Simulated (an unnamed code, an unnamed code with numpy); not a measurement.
# AlN: band edges, effective masses and transport, part 3 of 3

How do electrons and holes move in AlN? Find the band edges, their curvature and the transport coefficients against doping.

unnamed code; DFT LDA, scalar-relativistic, plane waves, PAW.

So far. Step 5 (Band mesh and path): The path shows a direct gap of 4.42 eV (valence top at Γ, conduction bottom at Γ). Step 8 (Effective masses): The refined gap is 4.417 eV, within a few meV of the value on the ground-state mesh.

The database entry behind the starting cell differs from later determinations by our own check (inner coordinate u about 0.002 short), so it need not match the best structure at ambient conditions.

## 9. Transport from the interpolated bands

The bands are interpolated by star functions and summed on a fine mesh. With rigid bands and one relaxation time τ, the Seebeck coefficient is free of τ and the conductivities scale with it.

This step: DFT LDA, scalar-relativistic, plane waves, PAW (unnamed code with numpy post-processing).

Numbers from this step:

| Quantity | Value |
| --- | --- |
| hole density-of-states mass at 300 K | 1.71 m_e, all valleys |
| electron density-of-states mass at 300 K | 0.322 m_e, all valleys; rough where light |
| gap used | 4.417 eV |

Rigid bands, constant relaxation time; rows that the mesh does not resolve are left out; y agrees with x. Transport, by row, the first 40 of 47 rows:

```csv
T (K),"doping (cm^-3, + holes)",mu - E_VBM (eV),S x (uV/K),S z (uV/K),sigma/tau x (1/(Ω m s)),sigma/tau z (1/(Ω m s)),kappa_e/tau x (W/(m K s)),kappa_e/tau z (W/(m K s)),S² sigma/tau x (W/(m K² s)),S² sigma/tau z (W/(m K² s)),"R_H, B along z (cm³/C)",Lorenz number (1e-8 V²/K²),conductivity mass (m_e),minority/majority carriers,mean S with tau ~ 1/DOS (uV/K)
300,-1.00e21,5.014,-48.5,-55.5,5.33e19,7.48e19,3.92e14,5.34e14,1.25e11,2.31e11,-0.00626,2.42,0.466,3.30e-86,-5.7
300,-3.00e20,4.856,-33.3,-42,2.01e19,2.10e19,1.63e14,1.86e14,2.23e10,3.70e10,-0.0209,2.79,0.414,5.00e-83,18.8
300,-1.00e20,4.646,-46.1,-45.4,7.66e18,7.80e18,5.42e13,5.53e13,1.63e10,1.61e10,-0.0626,2.36,0.366,5.00e-79,-18.8
300,-3.00e19,4.518,-94.1,-92.6,2.46e18,2.56e18,1.59e13,1.65e13,2.18e10,2.20e10,-0.208,2.15,0.339,2.30e-76,-63.9
300,-3.00e18,4.411,-257.3,-254.9,2.53e17,2.68e17,1.43e12,1.51e12,1.67e10,1.74e10,-2.08,1.88,0.328,1.50e-73,-213.9
300,-1.00e18,4.379,-348.9,-346.1,8.42e16,8.96e16,4.70e11,4.96e11,1.03e10,1.07e10,-6.24,1.85,0.328,1.50e-72,-303.1
300,-1.00e17,4.318,-545.8,-543,8.42e15,8.98e15,4.66e10,4.93e10,2.51e9,2.65e9,-62.5,1.84,0.327,1.60e-70,-498.9
300,1.00e17,0.1636,789.7,738.7,7.96e14,7.32e15,4.84e9,3.33e10,4.97e8,3.99e9,55.9,1.61,0.948,1.60e-70,700.2
300,1.00e18,0.1039,591.4,540.4,7.97e15,7.31e16,4.84e10,3.32e11,2.79e9,2.13e10,5.59,1.61,0.95,1.60e-72,501.9
300,3.00e18,0.0753,496.9,446.1,2.39e16,2.18e17,1.46e11,9.97e11,5.91e9,4.35e10,1.86,1.61,0.952,1.80e-73,407.7
300,1.00e19,0.0432,393.8,343.5,8.01e16,7.20e17,4.88e11,3.32e12,1.24e10,8.49e10,0.556,1.63,0.961,1.60e-74,305.5
300,3.00e19,0.012,300.8,252.1,2.43e17,2.09e18,1.49e12,9.92e12,2.20e10,1.33e11,0.183,1.67,0.984,1.60e-75,215
300,1.00e20,-0.0284,202.9,158.8,8.34e17,6.33e18,5.32e12,3.26e13,3.43e10,1.60e11,0.0531,1.8,1.06,9.80e-77,124.3
300,3.00e20,-0.0811,127.1,89.2,2.58e18,1.55e19,1.84e13,9.16e13,4.17e10,1.24e11,0.0169,2.07,1.22,4.20e-78,57.5
300,1.00e21,-0.1757,88.3,43.4,9.04e18,3.45e19,7.44e13,2.42e14,7.04e10,6.49e10,0.00762,2.48,1.61,3.30e-80,4.7
600,-1.00e21,4.996,-87.6,-98.5,5.24e19,7.24e19,8.09e14,1.04e15,4.02e11,7.03e11,-0.0063,2.5,0.477,2.10e-43,20.6
600,-3.00e20,4.823,-79,-99.2,1.95e19,2.15e19,3.59e14,4.39e14,1.22e11,2.12e11,-0.0211,3.18,0.419,2.00e-41,10.7
600,-1.00e20,4.634,-92.7,-95.2,7.51e18,7.69e18,1.08e14,1.19e14,6.45e10,6.97e10,-0.0627,2.45,0.372,2.30e-39,-44.1
600,-3.00e19,4.496,-162.5,-161.5,2.39e18,2.47e18,2.95e13,3.14e13,6.31e10,6.44e10,-0.209,2.08,0.35,1.10e-37,-114.8
600,-1.00e19,4.415,-245.7,-244.2,8.11e17,8.43e17,9.44e12,9.99e12,4.90e10,5.03e10,-0.625,1.95,0.343,1.60e-36,-196.5
600,-3.00e18,4.343,-345.3,-343.4,2.45e17,2.55e17,2.78e12,2.94e12,2.92e10,3.01e10,-2.08,1.9,0.341,2.10e-35,-294.8
600,-1.00e18,4.284,-438.7,-436.8,8.17e16,8.53e16,9.21e11,9.74e11,1.57e10,1.63e10,-6.25,1.89,0.34,2.00e-34,-387.8
600,-1.00e17,4.164,-636.6,-634.6,8.18e15,8.54e15,9.19e10,9.71e10,3.31e9,3.44e9,-62.5,1.88,0.34,2.00e-32,-585.4
600,1.00e17,0.39,911.8,835.8,8.74e14,4.95e15,1.45e10,4.77e10,7.26e8,3.46e9,68.6,1.91,1.26,2.00e-32,788.7
600,1.00e18,0.2709,713.5,637.4,8.74e15,4.95e16,1.45e11,4.77e11,4.45e9,2.01e10,6.86,1.91,1.26,2.00e-34,590.3
600,3.00e18,0.2139,618.9,542.9,2.62e16,1.48e17,4.36e11,1.43e12,1.00e10,4.37e10,2.29,1.91,1.26,2.20e-35,495.8
600,1.00e19,0.1511,515.6,439.6,8.75e16,4.91e17,1.45e12,4.76e12,2.33e10,9.49e10,0.687,1.92,1.27,2.00e-36,392.5
600,3.00e19,0.0927,422.2,346.4,2.63e17,1.45e18,4.39e12,1.42e13,4.69e10,1.74e11,0.23,1.94,1.28,2.10e-37,299
600,1.00e20,0.025,323.1,247.5,8.84e17,4.61e18,1.49e13,4.70e13,9.23e10,2.82e11,0.0703,2.01,1.33,1.70e-38,199.4
600,3.00e20,-0.0463,241.3,165.9,2.70e18,1.22e19,4.63e13,1.37e14,1.57e11,3.37e11,0.025,2.17,1.44,1.50e-39,115.2
600,1.00e21,-0.1476,174.4,100.7,9.45e18,3.02e19,1.57e14,4.07e14,2.87e11,3.07e11,0.00929,2.45,1.72,6.10e-41,40
900,-1.00e21,4.966,-121,-131.4,5.10e19,6.94e19,1.22e15,1.49e15,7.48e11,1.20e12,-0.00635,2.55,0.493,6.60e-29,23.9
900,-3.00e20,4.778,-128.4,-152.4,1.86e19,2.15e19,5.46e14,6.68e14,3.07e11,5.00e11,-0.0214,3.32,0.431,2.50e-27,-7.2
900,-1.00e20,4.604,-150.2,-163.6,7.14e18,7.56e18,1.84e14,2.25e14,1.61e11,2.02e11,-0.0635,3.02,0.387,7.10e-26,-69.3
900,-3.00e19,4.456,-223.1,-229.9,2.27e18,2.38e18,5.06e13,6.06e13,1.13e11,1.26e11,-0.211,2.6,0.366,1.60e-24,-153.5
900,-1.00e19,4.352,-308.7,-313.7,7.71e17,8.06e17,1.63e13,1.93e13,7.35e10,7.93e10,-0.631,2.45,0.36,1.80e-23,-241.2
900,-3.00e18,4.252,-409.2,-413.6,2.33e17,2.44e17,4.81e12,5.69e12,3.90e10,4.17e10,-2.1,2.4,0.358,2.20e-22,-342.3
900,-1.00e18,4.165,-503,-507.2,7.78e16,8.13e16,1.60e12,1.89e12,1.97e10,2.09e10,-6.3,2.39,0.357,2.00e-21,-436.2
900,-1.00e17,3.986,-701,-705.2,7.78e15,8.14e15,1.60e11,1.88e11,3.82e9,4.05e9,-63,2.38,0.357,2.00e-19,-634.2
900,1.00e17,0.6479,1005,911.7,9.39e14,3.55e15,2.40e10,6.19e10,9.49e8,2.95e9,84.4,2.25,1.56,2.00e-19,849
```

Mean of the diagonal. The Seebeck coefficient by p-type doping:

| p-type doping (cm^-3) | 300 K (μV/K) | 600 K (μV/K) | 900 K (μV/K) |
| --- | --- | --- | --- |
| 1.0e17 | 773 | 886 | 974 |
| 1.0e18 | 574 | 688 | 776 |
| 3.0e18 | 480 | 594 | 681 |
| 1.0e19 | 377 | 490 | 577 |
| 3.0e19 | 284 | 397 | 484 |
| 1.0e20 | 188 | 298 | 382 |
| 3.0e20 | 114 | 216 | 295 |
| 1.0e21 | 73.3 | 150 | 213 |

Density of states against energy, zero at the valence-band maximum; read off at these points:

energy (eV), density of states (states/eV/cell) and a bar:
```
   -1.500       2.80 #################
   -1.250       3.57 ######################
   -1.000       4.29 ###########################
   -0.820       4.86 ##############################
   -0.750       3.75 #######################
   -0.500       1.91 ############
   -0.250       0.91 ######
    0.000       0.04 
    0.250       0.00 
    0.500       0.00 
    0.750       0.00 
    1.000       0.00 
    1.250       0.00 
    1.500       0.00 
    1.750       0.00 
    2.000       0.00 
    2.250       0.00 
    2.500       0.00 
    2.750       0.00 
    3.000       0.00 
    3.250       0.00 
    3.500       0.00 
    3.750       0.00 
    4.000       0.00 
    4.250       0.00 
    4.500       0.01 
    4.750       0.04 
    5.000       0.31 ##
    5.250       0.68 ####
    5.500       1.35 ########
    5.750       1.53 #########
```

Settings: bands on 18×18×10 points, 1433 star functions (5 a point), sums on 108×108×60; no shift of the gap.

The thermal density-of-states mass of electrons, 0.32 mₑ, agrees with 0.32 mₑ from the curvature and the valley count.

## 10. Outcome

| Item | Value |
| --- | --- |
| gap | 4.417 eV, direct |
| valence-band maximum | k = (0, 0, 0) |
| conduction-band minimum | k = (0, 0, 0) |
| electron masses (mₑ) | 0.309, 0.32, 0.32 |
| hole masses (mₑ) | 0.255, 4.59, 4.59 |
| Seebeck coefficient at 300 K, p-type 1e19 cm⁻³ (x, y, z) | 394, 394, 344 µV/K |

AlN has a direct gap of 4.42 eV at this level, from k = (0, 0, 0) to k = (0, 0, 0), with conductivity masses of 0.32 mₑ (from the curvature) for electrons and 0.69 mₑ for holes. The conduction valley is nearly isotropic. At 1e20 cm⁻³ and 300 K the power factor over τ is larger for holes, by a factor of 4.7; equal relaxation times are assumed, which favours heavy bands. Between 1e17 and 1e18 cm⁻³ the Seebeck coefficient of holes falls by 198 µV/K, the (k/e) ln 10 = 198 µV/K a decade of a non-degenerate gas. Semilocal functionals usually give gaps that are too small, and light masses that are too light along with them. Heavy hole masses rest on level differences of a few meV, which the changing plane-wave count disturbs at this cutoff; they can be off by a quarter.

Wall times in the study that this comes from, which may hold more runs than are used here (unnamed code, LDA, AlN, 4 atoms, cutoff 420 eV), all on 1 × NVIDIA GB200 with 16 threads of Arm Neoverse V2, shared host:

| run | k-mesh | dense mesh | runs | wall time |
| --- | --- | --- | --- | --- |
| SCF | 6×6×4 | – | 1 | 2 s |
| cell relaxation | 9×9×6 | – | 2 | 3.5 to 4.1 s each |
| SCF, dense-mesh levels and bands, from a saved state | 9×9×6 | 18×18×10 | 1 | 1.6 s |
| SCF and states at listed k-points, from a saved state | 9×9×6 | – | 3 | 1.4 to 2.2 s each |

[Launcher and loader lines and one remark on files are left out of these logs.]

[Logs are printed without paths, hosts, clocks, repeated set-up lines and the standing remarks that a program may print on its own settings, such as how far it seeks lower states.]

[Hosts, paths, dates, database ids (printed as entryN), source tags and the programs' standing remarks are cut or masked in the printed files.]
